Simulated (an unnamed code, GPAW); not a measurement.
**Accuracy in the optics of BaSrP (model structure)**

How far do the settings move the optical read-outs of BaSrP (model structure)? The cell was made here by substitution or stacking, whether or not such a phase is known. The cell is first relaxed with the unnamed code.

Calculated with GPAW 26.7.0; DFT, PBE, plane-wave PAW (GPAW data sets), scalar-relativistic, RPA, optical limit.

## (1) Set-up

The cell holds 3 atoms: 1 Ba, 1 Sr and 1 P. Cell: a = 4.205 Å, b = 4.205 Å, c = 29.948 Å, α = 90.0°, β = 90.0°, γ = 60.0°. All N replaced by P in a single layer of BaSrN. Vacuum lies along c. The height across the vacuum is the one that the program set for its solve, not the one typed.

## (2) Relaxation

Spectra hang on bond lengths, so the cell is first brought to its minimum.

This step: DFT, PBE, plane-wave PAW, default files, scalar-relativistic, relaxation (unnamed code).

Contents of input.yaml:

```yaml
crystal:
  lattice:
    - [4.204934142, 0.0, 0.0]
    - [2.102467071, 3.6415797882, 0.0]
    - [0.0, 0.0, 18.87980289]
  atoms:
    - { symbol: Ba, position: [0.6666666667, 0.6666666667, 0.41859594] }
    - { symbol: Sr, position: [0.3333333333, 0.3333333333, 0.58140406] }
    - { symbol: P, position: [0.0, 0.0, 0.50451926] }
  periodic: [true, true, false]
kpoints:
  mp_grid: { grid: [6, 6, 1] }
scf:
  occupations: { method: fermi_dirac, width: 0.05 }
hamiltonian:
  xc: pbe
output:
  forces: true
  stress: true
  write_density: true
  write_potential: true
  elf: true
  volumetric_format: npy
relax:
  f_tol: 0.02
  max_steps: 50
  cell: {}
```

Command:

```console
$ dft run input.yaml --threads 1 --pin off --max-ram 4096MiB --backend cpu --events-out ev --progress --plain --runs-dir out
```

Numbers of over 12 decimals in the logs are rounded to 6 here.

The program printed:

```text
[...]
F+E_penalty+E_count = -10251.48514854 eV   max|allowed force component| = 1.010e-2 eV/Å   (the final SCF, on the basis selected at the relaxed cell)
  cell:  # Å, volume = 533.5243 Å³
    - [4.535561, 0, 0]
    - [2.267780, 3.927911, 0]
    - [0, 0, 29.947570]
  atoms:
    - { symbol: Ba, position: [0.666667, 0.666667, 0.260428] }
    - { symbol: Sr, position: [0.333333, 0.333333, 0.369285] }
    - { symbol: P, position: [-1.088085259104538e-19, 2.1761705182090754e-19, 0.318778] }
[key lines of the parts left out:]
SCF converged after 8 iterations
Free energy (F): -10251.485149 eV
Fermi energy:    -2.828503 eV
P = ½ c Tr σ = 0.0254 N/m
```

Wall time 52 s (1 thread of Arm Neoverse V1, shared host); peak memory 0.57 GiB.

With the open boundary the program solves in a cell lengthened to 29.9 Å along the normal; volumes below are of that cell.

Step by step:

| step | energy less that of the first step (eV) | largest force component (eV/Å) | volume (Å³) |
| --- | --- | --- | --- |
| 1 | 0.0000 | 1.6101 | 458.58 |
| 2 | -0.3567 | 0.0517 | 468.77 |
| 3 | -0.4712 | 0.0183 | 496.86 |
| 4 | -0.5202 | 0.0150 | 529.86 |
| 5 | -0.5208 | 0.0098 | 533.52 |
| 6* | -0.5226 | 0.0101 | 533.52 |

Relaxation steps marked * repeat the geometry before them on a plane-wave basis chosen anew for their cell, so energy and pressure can jump there.

The run keeps the 6 symmetry operations that it works with, so distortions that break them were not tested.

| cell as run | before | after | change |
| --- | --- | --- | --- |
| a (Å) | 4.205 | 4.536 | +7.9 % |
| b (Å) | 4.205 | 4.536 | +7.9 % |

The atoms that moved most (Å, along periodic axes as changes of fractional coordinates times the final cell, across vacuum about the mean position):

| atom | dx | dy | dz | length |
| --- | --- | --- | --- | --- |
| Ba1 | 0.000 | 0.000 | -0.104 | 0.104 |
| Sr2 | 0.000 | 0.000 | 0.082 | 0.082 |
| P3 | 0.000 | 0.000 | 0.021 | 0.021 |

The relaxed structure:

```
Ba Sr P
1.0
     4.53556    0.00000    0.00000
     2.26778    3.92791    0.00000
     0.00000    0.00000   29.94757
Ba Sr P
1 1 1
Cartesian
  4.5356 2.6186 7.7992
  2.2678 1.3093 11.0592
  0.0000 0.0000 9.5466
```

The relaxation ends with a largest force component of 0.010 eV/Å.

## (3) Ground state

First the ground state: is it a metal or has it a gap?

This step: DFT, PBE, plane-wave PAW (GPAW data sets), scalar-relativistic, ground state (GPAW 26.7.0).

The cell differs from the one that the last finished run ended in (c 29.948 → 18.880 Å).

Contents of gs.py:

```python
from ase import Atoms
from ase.dft.bandgap import bandgap
from gpaw import GPAW, PW, FermiDirac

atoms = Atoms(['Ba', 'Sr', 'P'],
              cell=[[4.535560795386, 0.000000000000, 0.000000000000],
                    [2.267780397693, 3.927910869213, 0.000000000000],
                    [0.000000000000, 0.000000000000, 18.879802890000]],
              scaled_positions=[[0.666666666667, 0.666666666667, 0.413663960000],
                                [0.333333333333, 0.333333333333, 0.586336040000],
                                [1.000000000000, 0.000000000000, 0.506220586200]],
              pbc=[True, True, False])
atoms.calc = GPAW(mode=PW(450), xc='PBE', kpts={'size': (6, 6, 1), 'gamma': True},
                  occupations=FermiDirac(0.05), maxiter=150, txt='gs.txt')
print('energy (eV)', atoms.get_potential_energy())
print('Fermi level (eV)', atoms.calc.get_fermi_level())
print('valence electrons', atoms.calc.get_number_of_electrons())
print('gap (eV)', bandgap(atoms.calc, output=None)[0])
print('direct gap (eV)', bandgap(atoms.calc, direct=True, output=None)[0])
atoms.calc.write('gs.gpw')
```

Command:

```console
$ OMP_NUM_THREADS=1 python gs.py
```

The program printed:

```text
__  _  _
 | _ |_)|_||  |
 |__||  | ||/\| - 26.7.0

Versions:
  Python: 3.12.14
  ASE:    3.29.0
  Numpy:  2.5.5
  Scipy:  1.18.1
  Libxc:  7.0.0

Input parameters:
  mode=PW(ecut=450.000000),
  kpts=MonkhorstPack(size=(6, 6, 1), gamma=True),
  maxiter=150,
  occupations=Occupations(name='fermi-dirac', width=0.05, fixmagmom=False),
  xc=XC(name='PBE')

Diagonalizing LCAO Hamiltonian
Converting LCAO to pw mode

[...]
|          0 |       -35.976 |     2.000 |
|        ... |               |           |
|          6 |       -13.566 |     2.000 |
|          7 |       -13.566 |     2.000 |
[...]
|         12 |        -0.542 |     2.000 |
|         13 |         0.254 |     1.755 |

No gap
No difference between direct/indirect transitions
vacuum-level: 3.176  # V

--- standard output ---
energy (eV) -10.864328
Fermi level (eV) 0.352242
valence electrons 25.0
gap (eV) 0.0
direct gap (eV) 0.0
[key lines of the parts left out:]
Converged in 17 steps
Free energy:     -10.885719
dipole moment: (-17.899844, -10.334480, -0.018723)  # |e|*Ang
```

This step gave:

| Property | Result |
| --- | --- |
| energy | -10.86 eV |
| Fermi energy | 0.3522 eV |
| electrons | 25 |

There are states at the Fermi level within the smearing, so the occupations stay smeared and the carriers get a Drude term.

## (4) Bands for the response

The response needs many more empty bands than the density does.

This step: DFT, PBE, plane-wave PAW (GPAW data sets), scalar-relativistic, bands at fixed density (GPAW 26.7.0).

Contents of nscf.py:

```python
from ase.dft.bandgap import bandgap
from gpaw import GPAW, FermiDirac

calc = GPAW('gs.gpw').fixed_density(kpts={'size': (20, 20, 1), 'gamma': True}, nbands=67, convergence={'bands': 61},
                                    occupations=FermiDirac(0.05), txt='nscf.txt')
print('gap (eV)', bandgap(calc, output=None)[0])
print('direct gap (eV)', bandgap(calc, direct=True, output=None)[0])
print('top band over the Fermi level (eV)', min(calc.get_eigenvalues(kpt=k)[60] for k in range(len(calc.get_ibz_k_points()))) - calc.get_fermi_level())
calc.write('full.gpw', mode='all')
```

Command:

```console
$ OMP_NUM_THREADS=1 python nscf.py
```

The program printed:

```text
Diagonalizing LCAO Hamiltonian
Converting LCAO to pw mode
convergence criteria:
- Maximum integral of absolute [eigenst]ate change: 4e-08 eV^2 / valence electron
maximum number of iterations: 150

SCF iterations
|iter     |      energy | eigst |  dens |
|iter:   1||             | +3.67 |       |
|iter:   2||             | +2.26 |       |
|iter:   3||             | +1.18 |       |
[...]
|iter:  14||             | -6.78 |       |
|iter:  15||             | -7.13 |       |
|iter:  16||             | -7.52c|       |
SCF steps: 16
  __  _  _
 | _ |_)|_||  |
 |__||  | ||/\| - 26.7.0

Versions:
  Python: 3.12.14
  ASE:    3.29.0
  Numpy:  2.5.5
  Scipy:  1.18.1
  Libxc:  7.0.0

Input parameters:
  mode=PW(ecut=450.000000),
  convergence={'bands': 61},
  gpts=array([24, 24, 96]),
  kpts=MonkhorstPack(size=(20, 20, 1), gamma=True),
  maxiter=150,
  nbands=67,
  occupations=Occupations(name='fermi-dirac', width=0.05, fixmagmom=False),
  parallel={},
  xc=XC(name='PBE')

--- standard output ---
gap (eV) 0.0
direct gap (eV) 0.0
top band over the Fermi level (eV) 13.134675
```

## (5) Dielectric function, RPA

Transitions between filled and empty bands, summed over the zone, give the optical response, so mesh, band count and broadening shape it.

The induced potential is part of this response.

This step: DFT, PBE, plane-wave PAW (GPAW data sets), scalar-relativistic, RPA, optical limit (GPAW 26.7.0).

Contents of df.py:

```python
from gpaw.response.df import DielectricFunction

df = DielectricFunction('full.gpw', frequencies={'type': 'nonlinear', 'domega0': 0.03, 'omega2': 8},
                        ecut=80,
                        eta=0.05,
                        nbands=61,
                        truncation='2D',
                        rate=0.2,
                        txt='df.txt')
for direction in ['x', 'z']:
    df.get_polarizability(xc='RPA', direction=direction, filename=f'df_{direction}.csv')
```

Command:

```console
$ OMP_NUM_THREADS=1 python df.py
```

The program printed:

```text
Using integrator: PointIntegrator
NonLinearFrequencyDescriptor(from 0.000 to 51.018 eV, 468 points)
Nonperiodic BCs:  [False False  True]
Using integrator: PointIntegrator
NonLinearFrequencyDescriptor(from 0.000 to 51.018 eV, 468 points)
Nonperiodic BCs:  [False False  True]
Using integrator: PointIntegrator

Calculating chi0 body with:
    Ground state adapter containing:
    Number of spins: 1
    Number of kpoints: 400
    Number of irreducible kpoints: 44
    Number of completely occupied states: 12
    Number of partially occupied states: 15

[...]
Integral kind: spectral function wings

Calculating drude chi0 with:
    Number of frequency points:468
    Plasma frequency decay rate: 0.2 eV

    Ground state adapter containing:
    Number of spins: 1
    Number of kpoints: 400
    Number of irreducible kpoints: 44
    Number of completely occupied states: 12
    Number of partially occupied states: 15

Symmetries of q_c:
    Direct symmetries (Uq -> q): 6
    Indirect symmetries (TUq -> q): 6
In total 12 allowed symmetries.

44 groups of equivalent kpoints. 89.0% reduction.

Integral kind: intraband
Plasma frequency:
[[1.35-0.j 0.  -0.j 0.  +0.j]
 [0.  -0.j 1.35-0.j 0.  -0.j]
 [0.  +0.j 0.  -0.j 0.01-0.j]]
```

The absorbance of the free sheet, E ∥ x has structure finer than the step of the table below, so its rows give means over 0.5 eV, whole bins alone (the curve runs from 0.619 to 13.1 eV). Peaks (eV: height): 2.55: 7.50, 3.55: 8.28, 3.98: 7.56, 4.84: 6.33, 5.97: 6.95, 6.71: 9.36.

Sum at mesh points, not converged in k. Absorbance of the free sheet, E ∥ x against photon energy; means over each step:

| photon energy (eV) | absorbance of the free sheet, E ∥ x (%) |
| --- | --- |
| 1.0 | 1.31 |
| 1.5 | 0.931 |
| 2.0 | 2.74 |
| 2.5 | 6.00 |
| 3.0 | 4.97 |
| 3.5 | 6.86 |
| 4.0 | 6.08 |
| 4.5 | 5.18 |
| 5.0 | 5.26 |
| 5.5 | 4.80 |
| 6.0 | 6.46 |
| 6.5 | 8.00 |
| 7.0 | 7.18 |
| 7.5 | 5.24 |
| 8.0 | 3.57 |
| 8.5 | 2.66 |
| 9.0 | 2.59 |
| 9.5 | 2.54 |
| 10.0 | 2.48 |
| 10.5 | 2.08 |
| 11.0 | 2.17 |
| 11.5 | 1.85 |
| 12.0 | 1.43 |
| 12.5 | 1.47 |

## (6) Broadening, 0.02 eV

Only the lines' width or shape changes, not the transitions.

Edit df.py of step 5 so:

```diff
@@ -4,3 +4,3 @@
                         ecut=80,
-                        eta=0.05,
+                        eta=0.02,
                         nbands=61,
@@ -9,3 +9,3 @@
                         txt='df.txt')
-for direction in ['x', 'z']:
+for direction in ['x']:
     df.get_polarizability(xc='RPA', direction=direction, filename=f'df_{direction}.csv')
```

Command:

```console
$ OMP_NUM_THREADS=1 python df.py
```

The program printed:

```text
Using integrator: PointIntegrator
NonLinearFrequencyDescriptor(from 0.000 to 51.018 eV, 468 points)
Nonperiodic BCs:  [False False  True]
Using integrator: PointIntegrator
NonLinearFrequencyDescriptor(from 0.000 to 51.018 eV, 468 points)
Nonperiodic BCs:  [False False  True]
Using integrator: PointIntegrator

Calculating chi0 body with:
    Ground state adapter containing:
    Number of spins: 1
    Number of kpoints: 400
    Number of irreducible kpoints: 44
    Number of completely occupied states: 12
    Number of partially occupied states: 15

[...]
Integral kind: spectral function wings

Calculating drude chi0 with:
    Number of frequency points:468
    Plasma frequency decay rate: 0.2 eV

    Ground state adapter containing:
    Number of spins: 1
    Number of kpoints: 400
    Number of irreducible kpoints: 44
    Number of completely occupied states: 12
    Number of partially occupied states: 15

Symmetries of q_c:
    Direct symmetries (Uq -> q): 6
    Indirect symmetries (TUq -> q): 6
In total 12 allowed symmetries.

44 groups of equivalent kpoints. 89.0% reduction.

Integral kind: intraband
Plasma frequency:
[[1.35-0.j 0.  -0.j 0.  +0.j]
 [0.  -0.j 1.35-0.j 0.  -0.j]
 [0.  +0.j 0.  -0.j 0.01-0.j]]
```

The absorbance of the free sheet has structure finer than the step of the table below, so its rows give means over 0.25 eV, whole bins alone (the curve runs from 0.619 to 13.1 eV). Peaks (eV: height): base run 2.547: 7.50, 3.552: 8.28, 3.980: 7.56, 4.840: 6.33, 5.969: 6.95, 6.710: 9.36; broadening, 0.02 eV 2.547: 8.89, 3.552: 9.26, 3.980: 8.93, 5.969: 7.64, 6.177: 7.59, 6.548: 10.2, 6.710: 10.1.

The runs together. Absorbance of the free sheet against photon energy; means over each step:

| photon energy (eV) | base run (%) | broadening, 0.02 eV (%) |
| --- | --- | --- |
| 0.75 | 2.52 | 2.41 |
| 1.00 | 1.19 | 1.03 |
| 1.25 | 0.771 | 0.658 |
| 1.50 | 0.908 | 0.825 |
| 1.75 | 1.51 | 1.46 |
| 2.00 | 2.44 | 2.30 |
| 2.25 | 4.62 | 4.79 |
| 2.50 | 6.49 | 6.89 |
| 2.75 | 5.67 | 5.63 |
| 3.00 | 5.27 | 5.36 |
| 3.25 | 4.76 | 4.39 |
| 3.50 | 7.77 | 8.32 |
| 3.75 | 6.39 | 6.25 |
| 4.00 | 6.59 | 6.82 |
| 4.25 | 4.83 | 4.65 |
| 4.50 | 5.00 | 4.86 |
| 4.75 | 6.06 | 6.28 |
| 5.00 | 5.07 | 4.96 |
| 5.25 | 4.38 | 4.26 |
| 5.50 | 4.70 | 4.62 |
| 5.75 | 5.92 | 5.96 |
| 6.00 | 6.58 | 6.64 |
| 6.25 | 6.27 | 6.12 |
| 6.50 | 8.41 | 8.73 |
| 6.75 | 8.89 | 9.20 |
| 7.00 | 7.05 | 7.03 |
| 7.25 | 5.97 | 5.90 |
| 7.50 | 5.57 | 5.72 |
| 7.75 | 3.74 | 3.53 |
| 8.00 | 3.65 | 3.63 |
| 8.25 | 3.05 | 2.97 |
| 8.50 | 2.60 | 2.50 |
| 8.75 | 2.71 | 2.69 |
| 9.00 | 2.65 | 2.65 |
| 9.25 | 2.36 | 2.28 |
| 9.50 | 2.52 | 2.49 |
| 9.75 | 2.65 | 2.66 |
| 10.00 | 2.49 | 2.49 |
| 10.25 | 2.29 | 2.28 |
| 10.50 | 1.99 | 1.92 |
| 10.75 | 2.23 | 2.24 |
| 11.00 | 2.19 | 2.19 |
| 11.25 | 1.96 | 1.93 |
| 11.50 | 1.87 | 1.86 |
| 11.75 | 1.64 | 1.62 |
| 12.00 | 1.38 | 1.32 |
| 12.25 | 1.39 | 1.34 |
| 12.50 | 1.49 | 1.47 |
| 12.75 | 1.52 | 1.49 |

## (7) Local-field cutoff, 20 eV

The size of the dielectric matrix is changed.

Contents of df.py:

```python
from gpaw.response.df import DielectricFunction

df = DielectricFunction('full.gpw', frequencies={'type': 'nonlinear', 'domega0': 0.03, 'omega2': 8},
                        ecut=20,
                        eta=0.05,
                        nbands=61,
                        truncation='2D',
                        rate=0.2,
                        txt='df.txt')
for direction in ['z']:
    df.get_polarizability(xc='RPA', direction=direction, filename=f'df_{direction}.csv')
```

Command:

```console
$ OMP_NUM_THREADS=1 python df.py
```

The program printed:

```text
Using integrator: PointIntegrator
NonLinearFrequencyDescriptor(from 0.000 to 51.018 eV, 468 points)
Nonperiodic BCs:  [False False  True]
Using integrator: PointIntegrator
NonLinearFrequencyDescriptor(from 0.000 to 51.018 eV, 468 points)
Nonperiodic BCs:  [False False  True]
Using integrator: PointIntegrator

Calculating chi0 body with:
    Ground state adapter containing:
    Number of spins: 1
    Number of kpoints: 400
    Number of irreducible kpoints: 44
    Number of completely occupied states: 12
    Number of partially occupied states: 15

[...]
Integral kind: spectral function wings

Calculating drude chi0 with:
    Number of frequency points:468
    Plasma frequency decay rate: 0.2 eV

    Ground state adapter containing:
    Number of spins: 1
    Number of kpoints: 400
    Number of irreducible kpoints: 44
    Number of completely occupied states: 12
    Number of partially occupied states: 15

Symmetries of q_c:
    Direct symmetries (Uq -> q): 6
    Indirect symmetries (TUq -> q): 6
In total 12 allowed symmetries.

44 groups of equivalent kpoints. 89.0% reduction.

Integral kind: intraband
Plasma frequency:
[[1.35-0.j 0.  -0.j 0.  +0.j]
 [0.  -0.j 1.35-0.j 0.  -0.j]
 [0.  +0.j 0.  -0.j 0.01-0.j]]
```

The local-field cutoff is low, so local fields may not be converged.

The Im polarisability per area has structure finer than the step of the table below, so its rows give means over 0.25 eV, whole bins alone (the curve runs from 0.619 to 13.1 eV). Peaks (eV: height): base run 1.591: 0.506, 2.243: 0.772, 2.624: 0.754, 2.938: 0.791, 3.636: 1.04, 4.156: 0.489, 10.591: 0.428; local-field cutoff, 20 eV 1.591: 0.514, 2.243: 0.773, 2.624: 0.748, 2.938: 0.794, 3.636: 1.05, 4.156: 0.478, 10.519: 0.380.

The runs together. Table of Im polarisability per area by photon energy; means over each step:

| photon energy (eV) | base run (Å) | local-field cutoff, 20 eV (Å) |
| --- | --- | --- |
| 0.75 | 0.195 | 0.190 |
| 1.00 | 0.0580 | 0.0549 |
| 1.25 | 0.0678 | 0.0683 |
| 1.50 | 0.269 | 0.274 |
| 1.75 | 0.368 | 0.359 |
| 2.00 | 0.347 | 0.334 |
| 2.25 | 0.538 | 0.537 |
| 2.50 | 0.550 | 0.550 |
| 2.75 | 0.669 | 0.667 |
| 3.00 | 0.646 | 0.648 |
| 3.25 | 0.404 | 0.403 |
| 3.50 | 0.754 | 0.742 |
| 3.75 | 0.744 | 0.748 |
| 4.00 | 0.377 | 0.372 |
| 4.25 | 0.371 | 0.350 |
| 4.50 | 0.234 | 0.226 |
| 4.75 | 0.331 | 0.324 |
| 5.00 | 0.294 | 0.282 |
| 5.25 | 0.242 | 0.228 |
| 5.50 | 0.178 | 0.167 |
| 5.75 | 0.172 | 0.164 |
| 6.00 | 0.199 | 0.187 |
| 6.25 | 0.274 | 0.257 |
| 6.50 | 0.316 | 0.310 |
| 6.75 | 0.257 | 0.252 |
| 7.00 | 0.151 | 0.160 |
| 7.25 | 0.136 | 0.145 |
| 7.50 | 0.159 | 0.186 |
| 7.75 | 0.245 | 0.275 |
| 8.00 | 0.315 | 0.319 |
| 8.25 | 0.306 | 0.286 |
| 8.50 | 0.297 | 0.273 |
| 8.75 | 0.288 | 0.263 |
| 9.00 | 0.308 | 0.276 |
| 9.25 | 0.334 | 0.302 |
| 9.50 | 0.317 | 0.259 |
| 9.75 | 0.256 | 0.233 |
| 10.00 | 0.346 | 0.322 |
| 10.25 | 0.320 | 0.301 |
| 10.50 | 0.390 | 0.360 |
| 10.75 | 0.351 | 0.305 |
| 11.00 | 0.295 | 0.268 |
| 11.25 | 0.296 | 0.270 |
| 11.50 | 0.341 | 0.310 |
| 11.75 | 0.340 | 0.297 |
| 12.00 | 0.360 | 0.328 |
| 12.25 | 0.353 | 0.322 |
| 12.50 | 0.321 | 0.280 |
| 12.75 | 0.274 | 0.237 |

(Part 1 of 2 ends here.)

[Machine, clock and banner lines and Python warnings are left out of the logs.]

[Logs are printed without paths, hosts, clocks, repeated set-up lines and the standing remarks that a program may print on its own settings, such as how far it seeks lower states.]

[Hosts, paths, dates, database ids (printed as entryN), source tags and the programs' standing remarks are cut or masked in the printed files.]
